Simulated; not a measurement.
# ZnS: B_T against temperature, fitted and tested on a withheld row

The database entry behind the starting cell differs from later determinations by our own check (about 0.1 % short), so it need not match the best structure at ambient conditions.

System: ZnS, 1 Zn and 1 S in the cell, space group F-43m. Cell as run: a = 3.745, b = 3.745, c = 3.745 Å, angles 60.0, 60.0, 60.0°, 2 atoms. From the study “Quasi-harmonic thermodynamics of ZnS (F-43m)”.

Method: DFT LDA, scalar-relativistic, plane waves, PAW; PAW set soft_1. Settings shared by all rows: cutoff 487.2 eV, 12×12×12 k-mesh, fixed occupations, search for lower states off, 4×4×4 q-mesh, PAW set soft 1. The program's warnings: phonon interpolation lacks quadrupole term and thermal expansion settings.

Quasi-harmonic; a, b, c are the run's own cell vectors.

The table, with one value held back:

| temperature (K) | B_T (GPa) |
| --- | --- |
| 0 | 85.10 |
| 50 | 85.04 |
| 100 | 84.72 |
| 150 | 84.21 |
| 200 | 83.62 |
| 250 | 82.98 |
| 298.15 | 82.36 |
| 300 | ? |
| 350 | 81.67 |
| 400 | 81.01 |
| 450 | 80.34 |
| 500 | 79.67 |
| 550 | 79.00 |
| 600 | 78.33 |
| 650 | 77.65 |
| 700 | 76.98 |
| 750 | 76.30 |
| 800 | 75.62 |

**Question.** Choose a law, fit it, and give the withheld B_T (temperature = 300 K).

**Law.** Once most modes are excited, both the growth of the volume and the vibrations' own part of the curvature go almost in proportion to T, so B_T is close to a straight line. Only rows from 300 K up are used. In symbols, B_T = c0 + c1 τ, τ = T/100 K, with B_T in GPa.

**Fit.** Least squares on 10 rows: the means are 5.75 for τ and 78.657 for the value; the sums about the means are Sxx = 20.625 and Sxy = -27.7375. So c1 = Sxy/Sxx = -1.3448 and c0 = 78.657 − c1 × 5.75 = 86.3899.

| temperature (K) | τ | computed | fit | computed − fit |
| --- | --- | --- | --- | --- |
| 350 | 3.5 | 81.67 | 81.683 | -0.013 |
| 400 | 4 | 81.01 | 81.011 | -0.001 |
| 450 | 4.5 | 80.34 | 80.338 | 0.002 |
| 500 | 5 | 79.67 | 79.666 | 0.004 |
| 550 | 5.5 | 79.00 | 78.993 | 0.007 |
| 600 | 6 | 78.33 | 78.321 | 0.009 |
| 650 | 6.5 | 77.65 | 77.649 | 0.001 |
| 700 | 7 | 76.98 | 76.976 | 0.004 |
| 750 | 7.5 | 76.30 | 76.304 | -0.004 |
| 800 | 8 | 75.62 | 75.632 | -0.011 |

The modulus falls by 1.34 GPa for each 100 K, 1.6 % of its value at 300 K.

**Prediction.** At temperature = 300 K, τ = 3, so the law predicts 82.355 GPa. The computed value is 82.33 GPa, 0.025 below the prediction (under 0.1 % of it). The row lies beyond the fitted rows, so this is an extrapolation. The miss is 3.7 times the rms residual of the fit, 0.007.

The run (DFPT phonons and thermal expansion, LDA, ZnS, 2 atoms, k-mesh 12×12×12, cutoff 487.2 eV, q-mesh 4×4×4) took 11 min on 8 threads of Arm Neoverse V1, shared host.

[Hosts, paths, dates, database ids (printed as entryN), source tags and the programs' standing remarks are cut or masked in the printed files.]

[A step with changed settings may run another functional than the one named; its input shows which.]

[Pressures of single members of a volume series are the stress at the run's cutoff; with an incomplete basis they can lie off −dE/dV of the same runs, and they are not shown converged.]
